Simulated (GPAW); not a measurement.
Two runs on TlBr (Pm-3m).

```xyz
2
Lattice="3.9800 0.0000 0.0000 0.0000 3.9800 0.0000 0.0000 0.0000 3.9800" Properties=species:S:1:pos:R:3 pbc="T T T"
Tl    0.0000    0.0000    0.0000
Br    1.9900    1.9900    1.9900
```

The cell and positions come from the Crystallography Open Database and are kept as given unless a step says otherwise. Spin-orbit coupling is left out unless a run names it.

The first (GPAW, G0W0 on PBE, PAW, 4×4×4 mesh, 143 bands, screening to 100 eV, Godby-Needs plasmon pole) moved the gap on the mesh from 1.81 eV to 2.69 eV.

**Question.** What gap does the second give (GPAW, G0W0 on PBE, PAW, 4×4×4 mesh, 143 bands, screening to 100 eV, multipole)?

2.67 eV, that is −0.02 eV from the first. These two treatments agree here; that need not hold for other pole counts or grids.

These stock PAW sets were not made for GW; the filled d or f shell of Br lies in the frozen core, which bears on start and correction.

In the G0W0 run levels were corrected at 2 k points alone, so a gap called «on the mesh» is the least over those, and an edge elsewhere would be missed.

Measured cost of this study's runs, whether or not they are used above (GPAW, PBE, TlBr, 2 atoms, k-mesh 4×4×4, cutoff 450 eV), all on 4 MPI ranks of Arm Neoverse V2, shared host:

| run | bands | screening cutoff | frequencies | wall time |
| --- | --- | --- | --- | --- |
| states at fixed density | 153 | – | – | 9.7 s |
| G0W0 | 143 | 100 eV | plasmon pole | 24 s |
| G0W0 | 143 | 100 eV | – | 46 s |

Each time is that of one step. Some steps read the files of earlier runs, which need not all be listed here.

[Paths, hosts, dates, memory and timing lines, banners, echoed tables and standing remarks are left out of the program output.]

[Logs are printed without paths, hosts, clocks, repeated set-up lines and the standing remarks that a program may print on its own settings, such as how far it seeks lower states.]

[Runs of the session that timed out or met a known fault of the program may be left out.]

[Hosts, paths, dates, database ids (printed as entryN), source tags and the programs' standing remarks are cut or masked in the printed files.]
